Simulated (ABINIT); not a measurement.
# TlBr (Pm-3m): making up for missing bands

Can a closure trick stand in for empty bands in GW on TlBr (Pm-3m)?

Main program and level: ABINIT 10.8.3; PBE and many-body steps on it, plane waves.

### Step 1. Starting point

The structure is cubic, space group Pm-3m (No. 221). Conventional cell: a = 3.980 Å, b = 3.980 Å, c = 3.980 Å, α = 90.00°, β = 90.00°, γ = 90.00°. Nearest to Tl lie 8 Br at 3.45 Å. Nearest to Br lie 8 Tl at 3.45 Å. Farther neighbours and most contacts between anions are not listed.

The cell and positions come from the Crystallography Open Database and are kept as given unless a step says otherwise. Spin-orbit coupling is left out unless a step names it.

### Step 2. Empty states on the mesh, 4×4×4 mesh, 289 bands

This step: ABINIT 10.8.3; DFT, PBE, plane waves, norm-conserving pseudopotentials.

The sums over transitions need many empty states on a uniform mesh; this step solves for them.

File run.abi:

```
acell 3*1.0 Angstrom
rprim 
  3.980000000000 0.000000000000 0.000000000000
  0.000000000000 3.980000000000 0.000000000000
  0.000000000000 0.000000000000 3.980000000000
ntypat 2
znucl 81 35
natom 2
typat 1 2
xred 
  0.000000000000 0.000000000000 0.000000000000
  0.500000000000 0.500000000000 0.500000000000
pp_dirpath "pseudos"
pseudos "Tl.upf, Br.upf"
ecut 34
ngkpt 4 4 4
nshiftk 1
shiftk 0 0 0
kptopt 1
chksymbreak 0
irdden 1
istwfk *1
nband 289
prtvol 0
optdriver 6
gwr_task "HDIAGO"
paral_kgb 0
occopt 1
indata_prefix "in"
outdata_prefix "out"
tmpdata_prefix "tmp"
```

Run with:

```console
$ OMP_NUM_THREADS=1 mpirun -n 4 abinit run.abi > log
```

What it wrote:

```text
.Version 10.8.3 of ABINIT. v10.8.2 released Aug 2026.

 Symmetries : space group Pm -3 m (#221); Bravais cP (primitive cubic)
[... echo of the input left out ...]
== DATASET  1 ==================================================================
-   mpi_nproc: 4, omp_nthreads: 1 (-1 if OMP is not activated)

--- !DatasetInfo
iteration_state: {dtset: 1, }
dimensions: {natom: 2, nkpt: 10, mband: 289, nsppol: 1, nspinor: 1, nspden: 1, mpw: 4068, }
cutoff_energies: {ecut:  34.0, pawecutdg:  -1.0, }
[...]
Direct band gap semiconductor
 Fundamental gap:     1.862 (eV)
   VBM:     3.826 (eV) at k: [ 5.0000E-01,  0.0000E+00,  0.0000E+00]
   CBM:     5.688 (eV) at k: [ 5.0000E-01,  0.0000E+00,  0.0000E+00]
 Direct gap:         1.862 (eV) at k: [ 5.0000E-01,  0.0000E+00,  0.0000E+00]

== END DATASET(S) ==============================================================
================================================================================

 -outvars: echo values of variables after computation  --------
           etotal      0.0000000000E+00
            nband         289
             nkpt          10
          spgroup         221
 [... the other variables as echoed above ...]

 Calculation completed.
```

The job ended after 2.3 min (4 MPI ranks of Arm Neoverse V1, shared host; peak memory 3.7 GiB).

This step gave:

- gap: 1.862 eV
- k of the valence top: 0.5, 0, 0
- k of the conduction bottom: 0.5, 0, 0
- least direct gap: 1.862 eV
- k points computed: 10
- lowest point of the top converged band, above the valence top: 135.0814 eV

On this mesh the gap is 1.862 eV.

The density comes from a self-consistent run that is not shown.

### Step 3. Screening, 4×4×4 mesh, 281 bands, screening to 228.6 eV

The RPA dielectric matrix is built and inverted for each q.

This step: RPA screening on PBE, plane waves, norm-conserving pseudopotentials.

Changes to run.abi since step 2:

```diff
@@ -20,10 +20,11 @@
 chksymbreak 0
-irdden 1
 istwfk *1
-nband 289
-prtvol 0
-optdriver 6
-gwr_task "HDIAGO"
-paral_kgb 0
 occopt 1
+irdwfk 1
+optdriver 3
+nband 281
+ecuteps 8.4
+inclvkb 2
+awtr 1
+symchi 1
 indata_prefix "in"
```

What it wrote:

```text
.Version 10.8.3 of ABINIT. v10.8.2 released Aug 2026.

 Symmetries : space group Pm -3 m (#221); Bravais cP (primitive cubic)
[... echo of the input left out ...]
== DATASET  1 ==================================================================
-   mpi_nproc: 4, omp_nthreads: 1 (-1 if OMP is not activated)

--- !DatasetInfo
iteration_state: {dtset: 1, }
dimensions: {natom: 2, nkpt: 10, mband: 281, nsppol: 1, nspinor: 1, nspden: 1, mpw: 4068, }
cutoff_energies: {ecut:  34.0, pawecutdg:  -1.0, }
electrons: {nelect:   3.80000000E+01, charge:   0.00000000E+00, occopt:   1.00000000E+00, tsmear:   1.00000000E-02, }

 SCREENING: Calculation of the susceptibility and dielectric matrices

 Based on a program developped by R.W. Godby, V. Olevano, G. Onida, and L. Reining.
 Incorporated in ABINIT by V. Olevano, G.-M. Rignanese, and M. Torrent.
.Using double precision arithmetic ; gwpc =  8

[... cell and pseudopotentials left out ...]
--------------------------------------------------------------------------------

 ==== K-mesh for the wavefunctions ====
 Number of points in the irreducible wedge :    10
[... list of points left out ...]
 Together with 48 symmetry operations and time-reversal symmetry
 yields    64 points in the full Brillouin Zone.

 ==== Q-mesh for the screening function ====
 Number of points in the irreducible wedge :    10
[... list of points left out ...]
 Together with 48 symmetry operations and time-reversal symmetry
 yields    64 points in the full Brillouin Zone.

 setmesh: FFT mesh size selected  =    30x   30x   30
          total number of points  =        27000

 vcoul_init : cutoff-mode = AUXILIARY_FUNCTION
 q-points for optical limit:   1
     1)      0.000010    0.000020    0.000030

- screening: taking advantage of time-reversal symmetry
- Maximum band index for partially occupied states nbvw = 19
- Remaining bands to be divided among processors   nbcw = 262
- Number of bands treated by each node ~65

 Number of electrons calculated from density =   38.0000; Expected =   38.0000
 average of density, n =  0.089318
 r_s =    1.3878
 omega_plasma =   28.8287 [eV]

 calculating chi0 at frequencies [eV] :
  1    0.000000E+00    0.000000E+00
  2    0.000000E+00    2.882866E+01

--------------------------------------------------------------------------------
  q-point number  1        q = ( 0.000000, 0.000000, 0.000000) [r.l.u.]
--------------------------------------------------------------------------------
[... chi0 elements left out ...]
 For q-point:  0.000010 0.000020 0.000030
  dielectric constant =   6.5258
  dielectric constant without local fields =   7.5514

  Average fulfillment of the sum rule on Im[epsilon] for q-point    1 :     92.28  [%]
[... wings left out ...]
  q-point number  2        q = ( 0.250000, 0.000000, 0.000000) [r.l.u.]
--------------------------------------------------------------------------------
[... chi0 elements left out ...]
  Average fulfillment of the sum rule on Im[epsilon] for q-point    2 :    103.85  [%]

 [... 8 further q-points ...]
```

The job ended after 6.2 min (4 MPI ranks; peak memory 2.1 GiB; 25 min of CPU time).

Numbers from this step:

```
ε∞ with local fields, on this mesh, along the program's q direction : 6.526
the same without local fields                                       : 7.551
plasma frequency                                                    : 28.83 eV
plane waves in the screening matrix                                 : 485
```

Local fields lower ε∞ by 14 %. On a Γ-centred mesh this coarse the value itself is usually too large, while a short band sum pulls it down.

### Step 4. 281 bands

The self-energy is evaluated for the states that the input lists, and the levels follow from it, in one-shot runs by the linearised quasiparticle equation.

This step: G0W0 on PBE, plane waves, norm-conserving pseudopotentials.

Changes to run.abi since step 3:

```diff
@@ -23,8 +23,17 @@
 irdwfk 1
-optdriver 3
+optdriver 4
 nband 281
+gwcalctyp 0
+ecutsigx 34
+symsigma 1
+nkptgw 2
+kptgw 
+  0.5000000000 0.0000000000 0.0000000000
+  0.0000000000 0.0000000000 0.0000000000
+bdgw 
+  17 22
+  17 21
 ecuteps 8.4
-inclvkb 2
-awtr 1
-symchi 1
+irdscr 1
+ppmodel 1
 indata_prefix "in"
```

What it wrote:

```text
.Version 10.8.3 of ABINIT. v10.8.2 released Aug 2026.

 Symmetries : space group Pm -3 m (#221); Bravais cP (primitive cubic)
[... echo of the input left out ...]
== DATASET  1 ==================================================================
-   mpi_nproc: 4, omp_nthreads: 1 (-1 if OMP is not activated)

--- !DatasetInfo
iteration_state: {dtset: 1, }
dimensions: {natom: 2, nkpt: 10, mband: 281, nsppol: 1, nspinor: 1, nspden: 1, mpw: 4068, }
cutoff_energies: {ecut:  34.0, pawecutdg:  -1.0, }
electrons: {nelect:   3.80000000E+01, charge:   0.00000000E+00, occopt:   1.00000000E+00, tsmear:   1.00000000E-02, }

 SIGMA: Calculation of the GW corrections

 Based on a program developped by R.W. Godby, V. Olevano, G. Onida, and L. Reining.
 Incorporated in ABINIT by V. Olevano, G.-M. Rignanese, and M. Torrent.
.Using double precision arithmetic ; gwpc =  8

[... cell and pseudopotentials left out ...]
--------------------------------------------------------------------------------

 ==== K-mesh for the wavefunctions ====
 Number of points in the irreducible wedge :    10
[... list of points left out ...]
 Together with 48 symmetry operations and time-reversal symmetry
 yields    64 points in the full Brillouin Zone.

 ==== Q-mesh for screening function ====
 Number of points in the irreducible wedge :    10
[... list of points left out ...]
 Together with 48 symmetry operations and time-reversal symmetry
 yields    64 points in the full Brillouin Zone.

 vcoul_init : cutoff-mode = AUXILIARY_FUNCTION
 q-points for optical limit:   1
     1)      0.000010    0.000020    0.000030
 setmesh: FFT mesh size selected  =    40x   40x   40
          total number of points  =        64000

 Number of electrons calculated from density =   38.0000; Expected =   38.0000
 average of density, n =  0.089318
 r_s =    1.3878
 omega_plasma =   28.8287 [eV]

 === KS Band Gaps ===
  >>>> For spin  1
   Minimum direct gap =   1.8625 [eV], located at k-point      :   0.5000  0.0000  0.0000
   Fundamental gap    =   1.8625 [eV], Top of valence bands at :   0.5000  0.0000  0.0000
                                       Bottom of conduction at :   0.5000  0.0000  0.0000
 SIGMA fundamental parameters:
 PLASMON POLE MODEL  1
 number of plane-waves for SigmaX                 3959
 number of plane-waves for SigmaC and W            485
 number of plane-waves for wavefunctions          3959
 number of bands                                   281
 number of independent spin polarizations            1
 number of spinorial components                      1
 number of k-points in IBZ                          10
 number of q-points in IBZ                          10
 number of symmetry operations                      48
 number of k-points in BZ                           64
 number of q-points in BZ                           64
 number of frequencies for dSigma/dE                 9
 frequency step for dSigma/dE [eV]                0.25
 number of omega for Sigma on real axis              0
 max omega for Sigma on real axis  [eV]           0.00
 zcut for avoiding poles [eV]                     0.10

 EPSILON^-1 parameters (SCR file):
 dimension of the eps^-1 matrix on file            485
 dimension of the eps^-1 matrix used               485
 number of plane-waves for wavefunctions          3959
 number of bands                                   281
 number of q-points in IBZ                          10
 number of frequencies                               2
 number of real frequencies                          1
 number of imag frequencies                          1

 matrix elements of self-energy operator (all in [eV])

 Perturbative Calculation

--- !SelfEnergy_ee
iteration_state: {dtset: 1, }
kpoint     : [   0.500,    0.000,    0.000, ]
spin       : 1
KS_gap     :    1.862
QP_gap     :    3.522
Delta_QP_KS:    1.659
data: !SigmaeeData |
     Band     E0 <VxcDFT>   SigX SigC(E0)      Z dSigC/dE  Sig(E)    E-E0       E
       17   3.024 -14.779 -19.802   2.551   0.794  -0.259 -16.742  -1.964   1.060
       18   3.024 -14.779 -19.802   2.551   0.794  -0.259 -16.742  -1.964   1.060
       19   3.826 -14.940 -18.381   1.410   0.807  -0.240 -16.578  -1.638   2.188
       20   5.688  -9.447  -6.169  -3.254   0.832  -0.202  -9.427   0.021   5.709
       21   9.598 -10.016  -5.523  -3.975   0.824  -0.213  -9.589   0.427  10.024
       22   9.598 -10.016  -5.523  -3.975   0.824  -0.213  -9.589   0.427  10.024

--- !SelfEnergy_ee
iteration_state: {dtset: 1, }
kpoint     : [   0.000,    0.000,    0.000, ]
spin       : 1
KS_gap     :    8.321
QP_gap     :   10.404
Delta_QP_KS:    2.084
data: !SigmaeeData |
     Band     E0 <VxcDFT>   SigX SigC(E0)      Z dSigC/dE  Sig(E)    E-E0       E
       17   2.525 -13.885 -18.874   2.579   0.794  -0.260 -15.797  -1.912   0.613
       18   2.525 -13.885 -18.874   2.579   0.794  -0.260 -15.797  -1.912   0.613
       19   2.525 -13.885 -18.874   2.579   0.794  -0.260 -15.797  -1.912   0.613
       20  10.846  -8.544  -4.214  -4.123   0.827  -0.209  -8.372   0.172  11.017
       21  10.846  -8.544  -4.214  -4.123   0.827  -0.209  -8.372   0.172  11.017

== END DATASET(S) ==============================================================
================================================================================

 -outvars: echo values of variables after computation  --------
           etotal      0.0000000000E+00
            nband         281
             nkpt          10
          spgroup         221
 [... the other variables as echoed above ...]

 Calculation completed.
```

The job ended after 2.1 min (4 MPI ranks; peak memory 2.3 GiB; 8.3 min of CPU time).

This step gave:

| Property | Result |
| --- | --- |
| G0W0 gap on the points computed | 3.521 eV |
| starting gap on the mesh | 1.862 eV |
| k of the valence top | 0.5, 0, 0 |
| k of the conduction bottom | 0.5, 0, 0 |
| Z at the valence top | 0.807 |
| Z at the conduction bottom | 0.832 |
| least direct G0W0 gap on the computed points | 3.521 eV |

The gap on the mesh goes from 1.86 eV to 3.52 eV, a correction of +1.66 eV.

### Step 5. Screening, 4×4×4 mesh, 42 bands, screening to 228.6 eV

This step: RPA screening on PBE, plane waves, norm-conserving pseudopotentials.

Changes to run.abi since step 4:

```diff
@@ -23,17 +23,8 @@
 irdwfk 1
-optdriver 4
-nband 281
-gwcalctyp 0
-ecutsigx 34
-symsigma 1
-nkptgw 2
-kptgw 
-  0.5000000000 0.0000000000 0.0000000000
-  0.0000000000 0.0000000000 0.0000000000
-bdgw 
-  17 22
-  17 21
+optdriver 3
+nband 42
 ecuteps 8.4
-irdscr 1
-ppmodel 1
+inclvkb 2
+awtr 1
+symchi 1
 indata_prefix "in"
```

What it wrote:

```text
.Version 10.8.3 of ABINIT. v10.8.2 released Aug 2026.

 Symmetries : space group Pm -3 m (#221); Bravais cP (primitive cubic)
[... echo of the input left out ...]
== DATASET  1 ==================================================================
-   mpi_nproc: 4, omp_nthreads: 1 (-1 if OMP is not activated)

--- !DatasetInfo
iteration_state: {dtset: 1, }
dimensions: {natom: 2, nkpt: 10, mband: 42, nsppol: 1, nspinor: 1, nspden: 1, mpw: 4068, }
cutoff_energies: {ecut:  34.0, pawecutdg:  -1.0, }
electrons: {nelect:   3.80000000E+01, charge:   0.00000000E+00, occopt:   1.00000000E+00, tsmear:   1.00000000E-02, }

 SCREENING: Calculation of the susceptibility and dielectric matrices

 Based on a program developped by R.W. Godby, V. Olevano, G. Onida, and L. Reining.
 Incorporated in ABINIT by V. Olevano, G.-M. Rignanese, and M. Torrent.
.Using double precision arithmetic ; gwpc =  8

[... cell and pseudopotentials left out ...]
--------------------------------------------------------------------------------

 ==== K-mesh for the wavefunctions ====
 Number of points in the irreducible wedge :    10
[... list of points left out ...]
 Together with 48 symmetry operations and time-reversal symmetry
 yields    64 points in the full Brillouin Zone.

 ==== Q-mesh for the screening function ====
 Number of points in the irreducible wedge :    10
[... list of points left out ...]
 Together with 48 symmetry operations and time-reversal symmetry
 yields    64 points in the full Brillouin Zone.

 setmesh: FFT mesh size selected  =    30x   30x   30
          total number of points  =        27000

 vcoul_init : cutoff-mode = AUXILIARY_FUNCTION
 q-points for optical limit:   1
     1)      0.000010    0.000020    0.000030

- screening: taking advantage of time-reversal symmetry
- Maximum band index for partially occupied states nbvw = 19
- Remaining bands to be divided among processors   nbcw = 23
- Number of bands treated by each node ~5

 Number of electrons calculated from density =   38.0000; Expected =   38.0000
 average of density, n =  0.089318
 r_s =    1.3878
 omega_plasma =   28.8287 [eV]

 calculating chi0 at frequencies [eV] :
  1    0.000000E+00    0.000000E+00
  2    0.000000E+00    2.882866E+01

--------------------------------------------------------------------------------
  q-point number  1        q = ( 0.000000, 0.000000, 0.000000) [r.l.u.]
--------------------------------------------------------------------------------
[... chi0 elements left out ...]
 For q-point:  0.000010 0.000020 0.000030
  dielectric constant =   6.4894
  dielectric constant without local fields =   7.4418

  Average fulfillment of the sum rule on Im[epsilon] for q-point    1 :     24.47  [%]
[... wings left out ...]
  q-point number  2        q = ( 0.250000, 0.000000, 0.000000) [r.l.u.]
--------------------------------------------------------------------------------
[... chi0 elements left out ...]
  Average fulfillment of the sum rule on Im[epsilon] for q-point    2 :     39.23  [%]

 [... 8 further q-points ...]
```

It took 34 s on 4 MPI ranks; peak memory 0.88 GiB.

Numbers from this step:

| Property | Result |
| --- | --- |
| ε∞ with local fields, on this mesh, along the program's q direction | 6.489 |
| the same without local fields | 7.442 |
| plasma frequency | 28.83 eV |
| plane waves in the screening matrix | 485 |

(Part 1 of 2 ends here.)

[Paths, hosts, dates, memory and timing lines, banners, echoed tables and standing remarks are left out of the program output.]

[Logs are printed without paths, hosts, clocks, repeated set-up lines and the standing remarks that a program may print on its own settings, such as how far it seeks lower states.]

[Runs of the session that timed out or met a known fault of the program may be left out.]

[Hosts, paths, dates, database ids (printed as entryN), source tags and the programs' standing remarks are cut or masked in the printed files.]

[G0W0 gaps are taken among the corrected bands and points alone; a level outside them can change the order at an edge.]

[Where the unnamed code stands beside ABINIT at settings called matched, ABINIT's density can come from a denser mesh and the files from another edition; pairs whose starting gaps differed by over 0.03 eV were left out, so agreement reads better than it is.]
